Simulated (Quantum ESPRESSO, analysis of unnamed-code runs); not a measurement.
# BP (F-43m):H_P (0), one setting at a time (Quantum ESPRESSO)

How far must the settings be pushed before the highest mode of the displaced atoms of H_P (0) in BP (F-43m) settles, and what does each step cost?

Plane-wave DFT in Quantum ESPRESSO 7.5 at the zone centre of each supercell, on GBRV ultrasoft potentials unless a row says otherwise, each set-up with its own host cell. After a relaxation a few atoms at the defect (those nearest to its light atom or its centre) are displaced by ±0.015 Å, the others held, and the harmonic modes are solved from the forces. Times come from shared hosts of several kinds and count the displaced-atom runs alone. These are calculated values, not measurements.

In the base set-up the atom that carries the highest mode (H) ends with B at 1.18, P at 2.54, P at 2.55, P at 2.55, B at 2.69, B at 2.69 and B at 2.69 Å as nearest neighbours. The structures are local minima reached from one kind of start; other sites or distortions can lie lower, and none is compared here.

### Step 1. Size of the cell

Images of the defect overlap, and the zone centre samples the host's bands coarsely; both fade as cells grow, though unevenly, since the sampling depends on the cell's shape. All at PBE, 45 Ry.

```csv
host atoms (repeat),highest modes (cm⁻¹),highest lies on,atoms displaced,wall time × threads,note
32 (7.9 Å),"2603, 913 (2), 674 (2)","H27, share 0.92",5,4.1 min × 4,
54 (9.6 Å),"2701, 938 (2), 717 (2)","H10, share 0.92",5,10 min × 4,
128 (12.9 Å),"2688, 919 (2), 712 (2)","H76, share 0.92",5,62 min × 4,
```

Over cells of 32 to 128 atoms the highest mode of the displaced atoms lies between 2603 and 2701 cm⁻¹, ends at 2688 and is still moving by 13 cm⁻¹ between the last two steps. It doesn't move in one direction.

### Step 2. Plane-wave cutoff

Host cell and all else are run anew at each cutoff; differences of energies settle sooner than total energies. 54 host atoms, PBE.

```csv
"cutoff (Ry), host volume an atom (Å³)",highest modes (cm⁻¹),highest lies on,atoms displaced,wall time × threads,note
25 (11.59),"2709, 940 (2), 727","H10, share 0.92",5,5.4 min × 4,
31 (11.71),"2703, 939 (2), 720","H10, share 0.92",5,7.2 min × 4,
38 (11.75),"2701, 938 (2), 717 (2)","H10, share 0.92",5,7.7 min × 4,
45 (11.75),"2701, 938 (2), 717 (2)","H10, share 0.92",5,10 min × 4,
58 (11.74),"2701, 938 (2), 718 (2)","H10, share 0.92",5,18 min × 4,
```

Against the cutoff it is within about 10 cm⁻¹ of the last value from 25 Ry on. The lowest cutoff compared, 25 Ry, is off by 8 cm⁻¹.

### Step 3. Functional

Each functional has its own host cell and relaxed structures. 54 host atoms.

```csv
functional,highest modes (cm⁻¹),highest lies on,atoms displaced,wall time × threads,note
LDA,"2659, 924 (2), 731","H10, share 0.92",5,12 min × 4,
PBE,"2701, 938 (2), 717 (2)","H10, share 0.92",5,10 min × 4,
```

The functionals span 41 cm⁻¹, from LDA (2659) to PBE (2701).

### Step 4. Potentials

Other sets of potentials, each at the cutoff given and in its own relaxed host cell, with the same functional and 54 host atoms.

```csv
"potentials (cutoff in Ry; host volume an atom, Å³)",highest modes (cm⁻¹),highest lies on,atoms displaced,wall time × threads,note
PseudoDojo 0.4.1 SR PBE standard (76; 11.75),"2700, 940 (2), 719","H10, share 0.92",5,16 min × 4,
JTH 2.0 PBE (40; 11.75),"2700, 938 (2), 720 (2)","H10, share 0.92",5,18 min × 4,
GBRV 1.5 (45; 11.75),"2701, 938 (2), 717 (2)","H10, share 0.92",5,10 min × 4,
```

In the highest mode of the displaced atoms the rows differ by up to 1 cm⁻¹. The cutoffs of the other sets were not varied, so one may be too low; that error, in the host cell too, is part of the difference.

### Step 5. Outcome

- highest mode of the displaced atoms, largest cell compared (128 atoms, PBE): 2688 cm⁻¹
- spread over the cutoffs: 9 cm⁻¹
- spread over these functionals: 41 cm⁻¹
- spread over the potentials at these cutoffs: 1 cm⁻¹

Among the rows shown, the highest mode of the displaced atoms spans, largest first: the cell (size and shape) (98 cm⁻¹), the local or semilocal functional (41 cm⁻¹), the cutoff (9 cm⁻¹) and the potentials with their cutoffs (1 cm⁻¹). Each range rests on a few rows, one of which can set it, so near ranges are not ranked by this. Harmonic modes with the far atoms held; a number in brackets behind a mode counts modes that lie together (within 0.3 cm⁻¹, 1.3 in Quantum ESPRESSO). The modes aren't set against the host's spectrum here; a mode inside it is discrete only because the far atoms are held.

Wall times in the study that this comes from, which may hold more runs than are used here (Quantum ESPRESSO's pw.x), on shared hosts:

| run | level | formula | atoms | k-mesh | cutoff | hardware | runs | wall time |
| --- | --- | --- | --- | --- | --- | --- | --- | --- |
| cell relaxation | LDA | BP | 2 | 8×8×8 | 612.3 eV | 4 MPI ranks of Arm Neoverse V1 | 1 | 5.5 s |
| relaxation of atoms | LDA | B27P26H | 54 | – | 612.3 eV | 4 MPI ranks of Arm Neoverse V1 | 1 | 14 min |
| SCF | LDA | B27P26H | 54 | – | 612.3 eV | 4 MPI ranks of Arm Neoverse V1 | 30 | 21 to 26 s each |
| cell relaxation | PBE | BP | 2 | 8×8×8 | 340.1 eV to 1034 eV | 4 MPI ranks of Arm Neoverse V1 | 5 | 2.8 to 8.9 s each |
| relaxation of atoms | PBE | B27P26H; B16P15H | 32 to 54 | – | 340.1 eV to 1034 eV | 4 MPI ranks of Arm Neoverse V1 | 5 | 3.7 to 21 min each |
| SCF | PBE | B27P26H; B16P15H | 32 to 54 | – | 340.1 eV to 1034 eV | 4 MPI ranks of Arm Neoverse V1 | 150 | 7.3 to 39 s each |
| cell relaxation | PBE | BP | 2 | 8×8×8 | 517 eV to 612.3 eV | 4 MPI ranks of Arm Neoverse V2 | 2 | 4.3 to 5 s each |
| relaxation of atoms | PBE | B27P26H | 54 | – | 517 eV to 612.3 eV | 4 MPI ranks of Arm Neoverse V2 | 2 | 8.9 to 11 min each |
| SCF | PBE | B27P26H | 54 | – | 517 eV to 612.3 eV | 4 MPI ranks of Arm Neoverse V2 | 60 | 14 to 22 s each |
| cell relaxation | PBE | BP | 2 | 8×8×8 | 489.8 eV | 4 MPI ranks of Intel Xeon Platinum 8175M at 2.50GHz (Skylake/Cascade Lake) | 1 | 11 s |
| relaxation of atoms | PBE | B27P26H | 54 | – | 544.2 eV | 4 MPI ranks of Intel Xeon Platinum 8175M at 2.50GHz (Skylake/Cascade Lake) | 1 | 18 min |
| SCF | PBE | B27P26H | 54 | – | 544.2 eV | 4 MPI ranks of Intel Xeon Platinum 8175M at 2.50GHz (Skylake/Cascade Lake) | 30 | 27 to 40 s each |
| cell relaxation | PBE | BP | 2 | 8×8×8 | 612.3 eV | 4 MPI ranks of AMD EPYC 7R13 (Zen 3) | 1 | 5.2 s |
| relaxation of atoms | PBE | B64P63H | 128 | – | 612.3 eV | 4 MPI ranks of AMD EPYC 7R13 (Zen 3) | 1 | 79 min |
| SCF | PBE | B64P63H | 128 | – | 612.3 eV | 4 MPI ranks of AMD EPYC 7R13 (Zen 3) | 30 | 1.9 to 2.3 min each |

[Logs are printed without paths, hosts, clocks, repeated set-up lines and the standing remarks that a program may print on its own settings, such as how far it seeks lower states.]

[Hosts, paths, dates, database ids (printed as entryN), source tags and the programs' standing remarks are cut or masked in the printed files.]
